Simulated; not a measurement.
# V_N-Sb_Al (+2) in a 54-atom cell of AlN (F-43m), part 2 of 2

One charge state (+2) of a complex in AlN (F-43m), run in a cell of 54 host atoms with 1 site emptied and Sb put on another atom's site.

Plane-wave PAW DFT, r2SCAN; relaxation and single points of a defect supercell at fixed charge in a uniform background.

So far: Set-up; Relaxation, r2SCAN.

## 3. Single point

Level of this step: plane-wave PAW DFT, r2SCAN; single point of a charged defect supercell on the structure relaxed with r2SCAN; PAW set soft_1.

The relaxed structure is kept and the sampling changed to a 2×2×2 shifted mesh. This run also reports how far each state near the gap is spread, and the spin density at the nuclei.

The sampling is now a 2×2×2 shifted mesh.

Input file qp2_M1.point/input.yaml:

```yaml
crystal:
  checkpoint: "../qp2_M1.relax.run"
  host: checkpoint
total_charge: 2
basis:
  ecutwfc: 500
  xc_grid: 2
hamiltonian:
  xc: r2scan
  pseudopotentials: { kind: paw, paw: { folder: soft_1 } }
kpoints:
  mp_grid: { grid: [2, 2, 2], shift: [0.5, 0.5, 0.5] }
magnetization:
  spin_polarized: true
  initial_magnetization: 1
  spin_locking: { lock_magnetization: hard }
scf:
  occupations: { method: fermi_dirac, width: 0.01 }
  max_iter: 60
output:
  forces: true
  eigenvalues: true
  charged_corrections:
    epsilon: 4.64
    static_epsilon: 8.51
    defect_position: [0.375, 0.375, 0.541667]
  eigenstates: { localisation: true }
  populations: true
  efg: {}
checkpoint:
  read: "../qp2_M1.relax.run"
  write: "../qp2_M1.point.run"
  compress: false
  write_wavefunctions: false
  write_every: 100000
```

Run with:

```
$ dft run input.yaml --threads 4 --pin off --max-ram 7536MiB --backend cpu --events-out ev --progress --plain --runs-dir out
```

Numbers of over 12 decimals in the logs are rounded to 6 here.

What it wrote:

```text
[...]
crystal.checkpoint: the structure is that of <dir>, a `relax` run, at its step 8: its result, under r2scan at a charge of 2 e; 53 atoms read, 0 with a starting moment; crystal.structure_sha256 for this input is
Sb: output.efg is read without spin–orbit coupling, which moves field gradients at and beside such atoms by some per cent and up to a factor of two; PAW files take it under magnetization.noncollinear and magnetization.spin_orbit
[...]
Crystal: 53 atoms, lattice volume = 563.102 Å³
Basis set: ecut = 500 eV, 14331 PW (Γ), exchange–correlation on 144×144×144 points (8 copies of the dense FFT grid, shifted against one another)
Bands: 164, of which v1, the nominal top of the filled ones, is band 111 counted from 1 (110 counted from 0)
Symmetry: 1 space group operations
[...]
k-points: 4 of 8 (time reversal used)
[...]
Stability of the state it starts from, as read at its close in the collinear treatment: not read, because the mixer in use, unlike msr1, does not test its closes by its own steps (another_mixer); its run was given moments
Starting moments: Σ|m| = 1 μB on 53 of 53 sites; this step starts from the density that it was given
[...]
SCF iter  12: F=-30651.217758 eV  HF=-30651.217758 eV  |F-HF|=6.08e-10  |Δ(HF+E_count)|=   4.55e-9  Δρ=4.55e-7 (↑4.55e-7 ↓4.32e-7)  dr2=3.43e-9  dr2_τ=2.80e-11  dr2_m=9.21e-11  M=1.000 μB ∫|m|=1.126 μB  ethr=6.88e-12  ⟨swp⟩=3.2  Hψ=3160  notcnv=0
SCF 1 converged in 12 iterations: F = -30651.217758 eV  dr2 = 3.43e-9
[...]
this state was not tested for a lower state beside it, because the mixer in use, unlike msr1, does not test its closes by its own steps (another_mixer; see scf.mixing.algorithm and scf.lower_state_search)
SCF converged after 12 iterations
Magnetization: 1.0000 μB (111.0000 up, 110.0000 down)
Absolute magnetization: 1.1248 μB (∫|ρ↑−ρ↓|, with the PAW one-centre terms)
[...]
Per-site moments (μB) at R_I (Å): [(5.822303599328098e-5, 0.778149), (4.68963321552826e-5, 0.773352), (0.000462183, 0.776920), [... 50 left out ...]
Free energy (F): -30651.217758 eV
[...]
Internal energy: -30651.217758 eV  (E = F + TS)
E sigma→0 (E₀):  -30651.217758 eV
Fermi energy:    9.994095 (↑ 10.000418, ↓ 8.646834) eV
[...]
--- Forces (eV/Å), atoms counted from 1 ---
  atom   1  Al     0.05699609     0.04804612     0.06341468
  atom   2  N     -0.03303474    -0.03736624    -0.04560111
  [... 9 atoms left out ...]
  atom  12  N      0.17653365    -0.02178244    -0.04355539
  [... 3 atoms left out ...]
  atom  16  N     -0.05564503    -0.03825757     0.01170911
  [... 7 atoms left out ...]
  atom  24  N     -0.02759000     0.18768177    -0.02824279
  [... 2 atoms left out ...]
  atom  27  Al    -0.02936589    -0.00986279    -0.01853575
  atom  28  Sb     0.00522040    -0.02356973    -0.18465417
  atom  29  N     -0.22276679    -0.20513782    -0.03558694
  [... 2 atoms left out ...]
  atom  32  Al    -0.11658597     0.03041487     0.09479832
  atom  33  N      0.01117391     0.01324865    -0.04991339
  [... 10 atoms left out ...]
  atom  44  Al     0.00454117    -0.12076543     0.10489777
  atom  45  N      0.02757128     0.00452040    -0.05944666
  [... 8 atoms left out ...]
  max |Σ_I F_I| component: 1.52e-2 eV/Å
--- PAW observables at the nuclei: V_zz in 10²¹ V/m², potentials from the cell's mean, atoms counted from 1 ---
  [... 22 lines on atoms farther from the defect left out ...]
  atom  12  N  V_zz =    +4.670723   η = 0.0637   by run symmetry: allowed
            electrostatic potential = -516.086503 V   contact ρ = 1412.313306 e/Å³   contact ρ_s (e/Å³): all electrons +0.323449, valence +0.347854
  [... 6 lines on atoms farther from the defect left out ...]
  atom  16  N  V_zz =    +1.117458   η = 0.4047   by run symmetry: allowed
[...]
atom  24  N  V_zz =    +4.613393   η = 0.0702   by run symmetry: allowed
[...]
atom  27  Al V_zz =    +5.197132   η = 0.2706   by run symmetry: allowed
[...]
atom  28  Sb V_zz =   -21.728012   η = 0.0802   by run symmetry: allowed
[...]
atom  29  N  V_zz =    +4.166009   η = 0.1439   by run symmetry: allowed
[...]
atom  32  Al V_zz =    +6.301749   η = 0.1662   by run symmetry: allowed
[...]
atom  33  N  V_zz =    +1.229410   η = 0.4795   by run symmetry: allowed
[...]
atom  44  Al V_zz =    +6.353510   η = 0.1508   by run symmetry: allowed
[...]
atom  45  N  V_zz =    +1.215258   η = 0.4839   by run symmetry: allowed
[...]
--- Charged-cell corrections in eV (Makov–Payne, q = +2.000 e, ε = 4.640 of the electrons, 8.510 with the ions) ---
[...]
E_corr1          = +2.170906  (monopole, q²α_M/2εL)
  F Makov-Payne    = n/a  (the rows are of the electrons' constant alone; dft place-levels tells what screens the charge)
[...]
--- Band table (eV; the first three rows and the last of 8) ---
[...]
[... further k-points left out ...]
--- Löwdin populations: 53 sites ---
  site symbol       q [e]    m [muB]
     0     Al      1.8633     0.0001
     1      N      6.0327     0.0002
  [... 9 atoms left out ...]
    11      N      5.9640     0.0289
  [... 3 atoms left out ...]
    15      N      6.0207     0.0040
  [... 7 atoms left out ...]
    23      N      5.9651     0.0341
  [... 2 atoms left out ...]
    26     Al      2.0609     0.2156
    27     Sb     13.6315     0.1263
    28      N      5.9760     0.0929
  [... 2 atoms left out ...]
    31     Al      2.0153     0.1376
    32      N      6.0176     0.0009
  [... 10 atoms left out ...]
    43     Al      2.0126     0.1317
    44      N      6.0180     0.0010
  [... 8 atoms left out ...]
  spilling = 0.007658 (of n_electrons = 221.000000)
```

Wall time 87 s (4 threads of Intel Xeon Platinum 8223CL at 3.00GHz (Skylake/Cascade Lake), shared host); peak memory 3 GiB; 5.3 min of CPU time.

The column dr2 measures how far the density is from self-consistency, as an energy; F and HF (Harris–Foulkes) agree once it is small.

Under r2SCAN at a 2×2×2 shifted mesh the largest force component on this structure is 0.22 eV/Å, so it isn't at rest in these settings.

From eigenstates.tsv, first k-point; energies on the run's zero. The participation number counts the atoms that a state is spread over, of 53; bands count from 0.

| spin | band | energy (eV) | occupation | participation | largest share on | share |
| --- | --- | --- | --- | --- | --- | --- |
| down | 104 | 6.583 | 1.00 | 26.8 | N4 | 0.08 |
| down | 105 | 6.595 | 1.00 | 30.2 | N6 | 0.05 |
| down | 106 | 6.667 | 1.00 | 28.0 | N49 | 0.07 |
| down | 107 | 6.670 | 1.00 | 28.0 | N49 | 0.07 |
| down | 108 | 6.908 | 1.00 | 23.4 | N14 | 0.08 |
| down | 109 | 6.926 | 1.00 | 23.1 | N51 | 0.09 |
| down | 110 | 10.715 | 0.00 | 10.5 | Al27 | 0.19 |
| down | 111 | 11.089 | 0.00 | 10.0 | Sb28 | 0.25 |
| down | 112 | 11.147 | 0.00 | 12.1 | Sb28 | 0.17 |
| down | 113 | 12.040 | 0.00 | 43.1 | Sb28 | 0.06 |
| down | 114 | 12.119 | 0.00 | 43.6 | Al32 | 0.06 |
| up | 105 | 6.582 | 1.00 | 29.7 | N51 | 0.05 |
| up | 106 | 6.656 | 1.00 | 27.1 | N49 | 0.07 |
| up | 107 | 6.660 | 1.00 | 27.5 | N49 | 0.07 |
| up | 108 | 6.900 | 1.00 | 23.3 | N14 | 0.08 |
| up | 109 | 6.919 | 1.00 | 22.6 | N51 | 0.09 |
| up | 110 | 9.625 | 1.00 | 10.3 | Al27 | 0.18 |
| up | 111 | 10.824 | 0.00 | 11.9 | Sb28 | 0.19 |
| up | 112 | 10.843 | 0.00 | 10.2 | Sb28 | 0.23 |
| up | 113 | 11.915 | 0.00 | 33.2 | Al27 | 0.08 |
| up | 114 | 11.980 | 0.00 | 39.9 | Sb28 | 0.07 |
| up | 115 | 12.020 | 0.00 | 44.3 | Al44 | 0.05 |

Under r2SCAN at the first k-point of a 2×2×2 shifted mesh, the highest filled state is spin up, spread over 10 of 53 atoms, and the lowest empty one, 1.09 eV above it, is spin down, spread over 11 of 53 atoms.

Valence electrons by atom (Löwdin), nearest atoms first, with the excess over far atoms of the same element, which can also hold differences between inequivalent host sites (the log counts sites from 0):

| atom | distance from the centre (Å) | electrons | excess |
| --- | --- | --- | --- |
| Sb28 | 0.77 | 13.632 | - |
| N12 | 2.42 | 5.964 | -0.070 |
| N24 | 2.44 | 5.965 | -0.069 |
| Al27 | 2.52 | 2.061 | 0.196 |
| Al32 | 2.53 | 2.015 | 0.150 |
| Al44 | 2.53 | 2.013 | 0.147 |
| N29 | 2.53 | 5.976 | -0.058 |
| N33 | 3.20 | 6.018 | -0.016 |

The largest moments in the atoms' spheres: N29 0.08, Sb28 0.05, N26 0.04, N24 0.03, N12 0.03, N31 0.03 μB.

Isotropic hyperfine couplings from the contact spin densities (Fermi contact term with core polarisation, no dipolar part), the largest:

| atom | isotope | distance from the centre (Å) | contact spin density (e/Å³) | A (MHz) |
| --- | --- | --- | --- | --- |
| Sb28 | 121Sb | 0.77 | 29.5 | 4698.5 |
| Al27 | 27Al | 2.52 | 0.955 | 165.0 |
| Al32 | 27Al | 2.53 | 0.510 | 88.0 |
| Al44 | 27Al | 2.53 | 0.479 | 82.8 |
| N29 | 14N | 2.53 | 0.615 | 29.5 |
| Al25 | 27Al | 3.95 | 0.104 | 17.9 |
| N24 | 14N | 2.44 | 0.350 | 16.7 |
| Al19 | 27Al | 3.93 | 0.0956 | 16.5 |
| N26 | 14N | 3.93 | 0.343 | 16.4 |
| Al7 | 27Al | 3.92 | 0.0935 | 16.1 |

From the caveats of place-levels on the r2SCAN run of this state at a 2×2×2 shifted mesh, each cut to its opening words:

- charge +2 (1 μB): it parts from the run at its places by a charge that spreads by about 1.5 Å along one vector (1.3 Å or more is wide), by its potential at epsilon 4.64, taken [...]
- charge +2 (1 μB): its displacements don't fall off away from the defect: farther atoms stand 0.012 Å off the host's places
- charge +2 (1 μB): flagged: stability check not made

## 4. Results

| Quantity | Value |
| --- | --- |
| charge | +2 |
| total moment | 1.00 μB, locked in the input |
| energy gained in the first finished relaxation of this state as set up | 2.81 eV, from the randomly displaced start |
| largest displacement from the ideal sites | 0.19 Å |
| atoms nearest to the centre | Sb 0.77, N 2.42, N 2.44, Al 2.52, Al 2.53, Al 2.53, N 2.53 Å |
| correction by place-levels, image charge and alignment (r2SCAN) | 1.66 eV |
| highest filled state at the first k-point | spin up, spread over 10 of 53 atoms |
| lowest empty state at the first k-point | 1.09 eV above it, spin down, spread over 11 of 53 atoms |

At charge +2 the cell relaxes by 2.81 eV from its start (a figure that depends in part on that start) in its first finished relaxation; after the last one (r2SCAN) atoms stand up to 0.19 Å from the ideal sites; at the first k-point the highest filled state is spread over 10 of 53 atoms and the lowest empty one lies 1.09 eV above it. place-levels (r2SCAN) holds charge +2 at 1 μB, and puts (+3/+2) at 1.51 eV and (+2/+1) at 2.21 eV above the valence top, with a gap of 3.92 eV. The energy fell by 2.812 eV from the randomly displaced start; against the sites as typed, Sb28 ends farthest off, by 0.19 Å, once the mean shift is taken out. Against a neutral run at the same places, place-levels reads the difference in charge as wide (1.54 Å where it is widest against the cell, wide from 1.31 Å); the carrier so read can be that of either run. Keep in mind: r2SCAN makes the gap too small and tends to spread out bound carriers; spin–orbit coupling, which can matter with heavy atoms, is left out; force components of up to 0.22 eV/Å remain in a run at the final settings.

[Logs are printed without paths, hosts, clocks, repeated set-up lines and the standing remarks that a program may print on its own settings, such as how far it seeks lower states.]

[Hosts, paths, dates, database ids (printed as entryN), source tags and the programs' standing remarks are cut or masked in the printed files.]

[A defect's name tells the site on which it was built; relaxed atoms can leave that site.]

[For some hosts the program warned that the k-mesh of the response run may be too coarse for force constants and the static dielectric constant; such warnings are not shown here.]
